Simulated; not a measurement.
# Ag_C in C (Fd-3m), charge +1, part 2 of 2

Wanted: the geometry of Ag_C at charge +1 in C (Fd-3m), and the states that it brings. We take a cell of 128 host atoms with 1 C taken out and 1 Ag put in.

Plane-wave PAW DFT, PBEsol; relaxation and single points of a defect supercell at fixed charge in a uniform background.

So far: Starting point; Relaxing the atoms, PBEsol.

## Step 3: Levels and charges at this geometry

Level of this step: plane-wave PAW DFT, PBEsol; single point of a charged defect supercell on the structure relaxed with PBEsol; PAW set soft_1.

The relaxed structure is kept and the sampling changed to a 2×2×2 shifted mesh. This run also reports how far each state near the gap is spread.

The sampling is now a 2×2×2 shifted mesh.

File qp1.point/input.yaml:

```yaml
crystal:
  checkpoint: "../qp1.relax.run"
  host: checkpoint
total_charge: 1
basis:
  ecutwfc: 420
  xc_grid: 2
hamiltonian:
  xc: pbesol
  pseudopotentials: { kind: paw, paw: { folder: soft_1 }, xc_functional: pbe }
kpoints:
  mp_grid: { grid: [2, 2, 2], shift: [0.5, 0.5, 0.5] }
scf:
  occupations: { method: fermi_dirac, width: 0.01 }
  max_iter: 80
output:
  forces: true
  eigenvalues: true
  charged_corrections:
    epsilon: 5.87
    static_epsilon: 5.87
    defect_position: [0.5, 0.5, 0.5]
  eigenstates: { localisation: true }
  populations: true
  band_densities: [{ bands: [v1, v1] }, { bands: [c1, c1] }]
  write_density: true
  write_potential: true
  volumetric_format: npy
checkpoint:
  read: "../qp1.relax.run"
  write: "../qp1.point.run"
  compress: false
  write_wavefunctions: false
  write_every: 100000
```

On the command line:

```sh
dft run input.yaml --threads 4 --pin off --max-ram 7536MiB --backend cpu --events-out ev --progress --plain --runs-dir out
```

Numbers of over 12 decimals in the logs are rounded to 6 here.

The program printed:

```text
[...]
crystal.checkpoint: the structure is that of <dir>, a `relax` run, at its step 10: its result, under pbesol at a charge of 1 e; 128 atoms read, 0 with a starting moment; crystal.structure_sha256 for this input is
[...]
Crystal: 128 atoms, lattice volume = 718.100 Å³
Basis set: ecut = 420 eV, 14163 PW (Γ), exchange–correlation on 144×144×144 points (8 copies of the dense FFT grid, shifted against one another)
Bands: 391, of which v1, the nominal top of the filled ones, is band 263 counted from 1 (262 counted from 0)
Symmetry: 1 space group operations
[...]
k-points: 4 of 8 (time reversal used)
[...]
Stability of the state it starts from, as read at its close in the unpolarized treatment: not read negative (Ritz values of 1 − χ₀K, real part plus size of imaginary part, from 1.2 to 1.5, by its mixing steps under no symmetry)
[...]
iter 1 solved again at ethr=1.41e-4 eV; its pass at ethr=3.10e-3 eV (dr2=7.41e-1 eV) is discarded
[...]
SCF iter   7: F=-38850.079015 eV  HF=-38850.079015 eV  |F-HF|=2.06e-8  |Δ(HF+E_count)|=   6.28e-8  Δρ=1.96e-6  dr2=2.65e-8  ethr=1.90e-11  ⟨swp⟩=14.2  Hψ=9911  notcnv=0
SCF 1 converged in 7 iterations: F = -38850.079015 eV  dr2 = 2.65e-8
[...]
SCF converged after 7 iterations
Free energy (F): -38850.079015 eV
[...]
Internal energy: -38850.078995 eV  (E = F + TS)
E sigma→0 (E₀):  -38850.079005 eV
Entropy (-TS):   -0.000020 eV (-0.000 meV/atom)
Fermi energy:    15.215450 eV
[...]
--- Forces (eV/Å), atoms counted from 1 ---
  atom   1  C      0.03942789     0.03328969     0.03926308
  atom   2  C     -0.03305303    -0.04116843    -0.03236934
  [... 51 atoms left out ...]
  atom  54  C      0.45935677     0.24989668     0.22689311
  atom  55  C      0.22469901    -0.30172706    -0.18703054
  [... 21 atoms left out ...]
  atom  77  C      0.01032403     0.05436541     0.01173827
  atom  78  C     -0.14932713    -0.08336496    -0.16390775
  [... 5 atoms left out ...]
  atom  84  C      0.22664813     0.23877290     0.44923587
  atom  85  Ag    -0.28001642     0.13831080    -0.25709323
  atom  86  C      0.25149626    -0.31712812     0.23730326
  [... 6 atoms left out ...]
  atom  93  C     -0.06905147     0.00299491    -0.06819262
  [... 15 atoms left out ...]
  atom 109  C     -0.03031520    -0.03016573    -0.06859425
  [... 5 atoms left out ...]
  atom 115  C     -0.18891342    -0.29953928     0.22536869
  [... 13 atoms left out ...]
  max |Σ_I F_I| component: 4.31e-5 eV/Å
--- Charged-cell corrections in eV (Makov–Payne, q = +1.000 e, ε = 5.870) ---
[...]
E_corr1          = +0.395605  (monopole, q²α_M/2εL)
[...]
--- Band table (eV) ---
[...]
[... further k-points left out ...]
--- Löwdin populations: 128 sites ---
  site symbol       q [e]
     0      C      3.9823
     1      C      3.9817
  [... 51 atoms left out ...]
    53      C      4.1630
    54      C      4.0049
  [... 21 atoms left out ...]
    76      C      3.9956
    77      C      4.1290
  [... 5 atoms left out ...]
    83      C      4.1604
    84     Ag     17.7603
    85      C      4.1912
  [... 6 atoms left out ...]
    92      C      4.0131
  [... 15 atoms left out ...]
   108      C      3.9883
  [... 5 atoms left out ...]
   114      C      4.0041
  [... 13 atoms left out ...]
  spilling = 0.003373 (of n_electrons = 526.000000)
--- Band densities, each state counted as filled ---
  window                                       electrons  max residual (eV)  cut levels
  bands: [v1, v1]                               2.000000             2.0e-9           0
  bands: [c1, c1]                               2.000000             4.7e-4           0
```

It took 2.3 min on 4 threads of Arm Neoverse V1, shared host; peak memory 4.9 GiB.

Under PBEsol at a 2×2×2 shifted mesh the largest force component on this structure is 0.46 eV/Å, so it isn't at rest in these settings.

States next to the filling edge at the first k-point, on the run's own zero (eigenstates.tsv). The participation number counts the atoms that a state is spread over, of 128; bands count from 0.

| spin | band | energy (eV) | occupation | participation | largest share on | share |
| --- | --- | --- | --- | --- | --- | --- |
| both | 257 | 12.547 | 2.00 | 116.3 | C34 | 0.01 |
| both | 258 | 12.587 | 2.00 | 114.5 | C28 | 0.02 |
| both | 259 | 13.023 | 2.00 | 112.7 | C1 | 0.01 |
| both | 260 | 13.479 | 2.00 | 114.0 | C1 | 0.01 |
| both | 261 | 13.501 | 2.00 | 113.9 | C1 | 0.01 |
| both | 262 | 15.131 | 2.00 | 9.5 | C86 | 0.25 |
| both | 263 | 15.635 | 0.00 | 8.9 | C78 | 0.26 |
| both | 264 | 15.705 | 0.00 | 9.1 | C54 | 0.20 |
| both | 265 | 18.357 | 0.00 | 116.6 | C52 | 0.01 |
| both | 266 | 18.430 | 0.00 | 116.2 | C128 | 0.02 |
| both | 267 | 18.431 | 0.00 | 114.9 | C77 | 0.02 |

Under PBEsol at the first k-point of a 2×2×2 shifted mesh, the highest filled state is spread over 9 of 128 atoms, and the lowest empty one, 0.50 eV above it, is spread over 9 of 128 atoms.

Löwdin populations of the atoms near the centre, and their excess over far atoms of the same element, which can also hold differences between inequivalent host sites (the log counts sites from 0):

| atom | distance from the centre (Å) | electrons | excess |
| --- | --- | --- | --- |
| Ag85 | 0.09 | 17.760 | - |
| C78 | 1.82 | 4.129 | 0.147 |
| C84 | 1.88 | 4.160 | 0.179 |
| C54 | 1.89 | 4.163 | 0.181 |
| C86 | 1.92 | 4.191 | 0.209 |
| C115 | 2.52 | 4.004 | 0.022 |
| C55 | 2.52 | 4.005 | 0.023 |
| C77 | 2.53 | 3.996 | 0.014 |

Smooth density of the highest filled band in the ac plane at fractional y = 0.500, through the centre, with atoms of C and Ag within 0.45 Å of it.

Values in Å⁻³, 13 rows by 16 columns, each cell a mean:
```
0.00 0.00 0.00 0.00 0.00 0.00 0.00 0.01 0.01 0.01 0.00 0.00 0.00 0.00 0.00 0.00
0.00 0.00 0.00 0.00 0.00 0.00 0.00 0.00 0.01 0.01 0.00 0.00 0.00 0.00 0.00 0.00
0.00 0.01 0.01 0.00 0.00 0.00 0.01 0.01 0.03 0.02 0.00 0.00 0.00 0.00 0.00 0.00
0.00 0.00 0.00 0.00 0.00 0.00 0.00 0.00 0.01 0.01 0.00 0.00 0.00 0.00 0.00 0.00
0.00 0.00 0.00 0.01 0.01 0.02 0.02 0.03 0.04 0.03 0.02 0.00 0.00 0.00 0.00 0.00
0.01 0.01 0.02 0.01 0.01 0.06 0.03 0.12 0.07 0.09 0.03 0.01 0.02 0.03 0.01 0.01
0.01 0.01 0.01 0.02 0.01 0.02 0.05 0.12 0.19 0.07 0.03 0.01 0.01 0.02 0.01 0.01
0.00 0.00 0.00 0.00 0.00 0.00 0.01 0.05 0.06 0.05 0.02 0.00 0.01 0.00 0.00 0.00
0.00 0.00 0.00 0.00 0.00 0.01 0.00 0.01 0.03 0.05 0.01 0.00 0.00 0.00 0.00 0.00
0.00 0.00 0.00 0.00 0.00 0.00 0.00 0.01 0.01 0.01 0.01 0.01 0.00 0.00 0.00 0.00
0.00 0.00 0.00 0.00 0.00 0.00 0.00 0.01 0.02 0.01 0.01 0.00 0.01 0.00 0.00 0.00
0.00 0.00 0.00 0.00 0.00 0.00 0.00 0.00 0.01 0.02 0.00 0.00 0.00 0.01 0.00 0.00
0.00 0.00 0.00 0.00 0.00 0.00 0.00 0.01 0.01 0.01 0.00 0.00 0.00 0.00 0.00 0.00
```
Columns run along a (10.1 Å), rows up along c (10.1 Å). Atoms in or near the plane, at fractional coordinates: C at (0.00, 0.00), C at (0.00, 0.25), C at (0.00, 0.50), C at (0.00, 0.75), C at (0.25, 0.00), C at (0.25, 0.25), C at (0.24, 0.50), C at (0.25, 0.75), C at (0.50, 0.00), C at (0.50, 0.24), Ag at (0.50, 0.50), C at (0.50, 0.76), C at (0.75, 0.00), C at (0.75, 0.25) and more.

Smooth density of the lowest empty band in the ac plane at fractional y = 0.500, through the centre, with atoms of C and Ag within 0.45 Å of it.

Ten steps, logarithmic in the rise over the least value, from '_' (0.00 Å⁻³) to '@' (0.26 Å⁻³), each cell a mean:
```
::______________________..::----..__________________::--
..________________________..::--::..________________....
____::::..________________..::::....____________________
____--==--..__..::::::..__::====--..____________________
____::----::....::----::..::==++++--____________________
______..................::::------::..__________________
__________..::::__________..::::....____________________
________..::::::....::----::----::--::..________________
____....__::--::--======++++++**++--==::__..::__________
....::--::..--::==**++==********%%**----..::==--........
::::::====--------++++==**%%%%****##==::::--++++--::--::
----::::--==----::--++++##@@@@%%**++++::::--====--..----
::::::....::::::....--++##%%@@%%**++==::..::::::::....::
______________....__..--++**##**++++==::__::::..________
______________......__..--==++========::__..--::..______
________________......____::==****++--..__..----..______
__________________..........::==++==::..__..::::..______
______________________....::----::::::::::......________
__________________________::----::----::::....__________
__________________________::==--::..::::__..--::..______
__________________________..--==--..______..--==--..____
__________________________..::----::________::==--..____
__________________________::--::....__________....______
__________________________::--::....________________..::
```
Columns run along a (10.1 Å), rows up along c (10.1 Å). Atoms in or near the plane, at fractional coordinates: C at (0.00, 0.00), C at (0.00, 0.25), C at (0.00, 0.50), C at (0.00, 0.75), C at (0.25, 0.00), C at (0.25, 0.25), C at (0.24, 0.50), C at (0.25, 0.75), C at (0.50, 0.00), C at (0.50, 0.24), Ag at (0.50, 0.50), C at (0.50, 0.76), C at (0.75, 0.00), C at (0.75, 0.25) and more.

Valence density in the ac plane at fractional y = 0.500, through the centre, with atoms of C and Ag within 0.45 Å of it. It is the smooth field of the valence electrons, not physical close to the nuclei.

Values in e/Å³, 13 rows by 16 columns, each cell a mean:
```
 2  1  0  1  2  1  0  1  2  1  0  1  2  1  0  1
 1  1  0  0  1  1  0  0  1  1  0  0  1  1  0  0
 1  1  1  1  1  1  1  1  2  1  1  1  1  1  1  1
 2  1  0  1  2  1  0  1  2  1  0  1  2  1  0  1
 1  1  0  0  1  1  0  0  1  1  1  0  1  1  0  0
 1  1  1  1  1  1  1  6  4  1  1  1  1  1  1  1
 2  1  1  1  2  1  1  8 14  3  0  1  2  1  1  1
 1  1  0  0  1  1  0  1  3  2  0  0  1  1  0  0
 1  1  1  1  1  1  1  1  1  1  1  1  1  1  1  1
 2  1  1  1  2  1  1  1  2  1  1  2  2  1  1  1
 1  1  0  1  1  1  0  1  1  1  0  1  1  1  0  1
 1  1  1  1  1  1  1  1  1  1  1  1  1  1  1  1
 2  1  1  2  2  1  1  2  2  1  1  2  2  1  1  2
```
Columns run along a (10.1 Å), rows up along c (10.1 Å). Atoms in or near the plane, at fractional coordinates: C at (0.00, 0.00), C at (0.00, 0.25), C at (0.00, 0.50), C at (0.00, 0.75), C at (0.25, 0.00), C at (0.25, 0.25), C at (0.24, 0.50), C at (0.25, 0.75), C at (0.50, 0.00), C at (0.50, 0.24), Ag at (0.50, 0.50), C at (0.50, 0.76), C at (0.75, 0.00), C at (0.75, 0.25) and more.

## Step 4: Outcome

| Quantity | Value |
| --- | --- |
| charge | +1 |
| total moment | none, the run has no spin polarisation |
| energy gained in the first finished relaxation of this state as set up | 19.80 eV, from the randomly displaced start |
| largest displacement from the ideal sites | 0.39 Å |
| neighbours of Ag85 | C 1.86, C 1.88, C 1.88, C 1.90, C 2.45, C 2.51, C 2.52, C 2.52, C 2.53, C 2.56, C 2.56 Å |
| correction by place-levels, image charge and alignment (PBEsol) | 0.69 eV |
| move of Ag85 off its site | 0.09 Å |
| highest filled state at the first k-point | spread over 9 of 128 atoms |
| lowest empty state at the first k-point | 0.50 eV above it, spread over 9 of 128 atoms |

At charge +1 the cell relaxes by 19.80 eV from its start (a figure that depends in part on that start) in its first finished relaxation; after the last one (PBEsol) atoms stand up to 0.39 Å from the ideal sites; at the first k-point the highest filled state is spread over 9 of 128 atoms and the lowest empty one lies 0.50 eV above it. place-levels (PBEsol) holds charge +1 at 2 μB (lowest) and 0 μB (0.01 eV over the lowest), and puts (+1/0) at 1.22 eV above the valence top, with a gap of 4.02 eV. The energy fell by 19.799 eV from the randomly displaced start; against the sites as typed, C86 ends farthest off, by 0.39 Å, once the mean shift is taken out. Keep in mind: PBEsol makes the gap too small and tends to spread out bound carriers; spin–orbit coupling, which can matter with heavy atoms, is left out; force components of up to 0.46 eV/Å remain in a run at the final settings.

[Logs are printed without paths, hosts, clocks, repeated set-up lines and the standing remarks that a program may print on its own settings, such as how far it seeks lower states.]

[Hosts, paths, dates, database ids (printed as entryN), source tags and the programs' standing remarks are cut or masked in the printed files.]

[A defect's name tells the site on which it was built; relaxed atoms can leave that site.]

[For some hosts the program warned that the k-mesh of the response run may be too coarse for force constants and the static dielectric constant; such warnings are not shown here.]
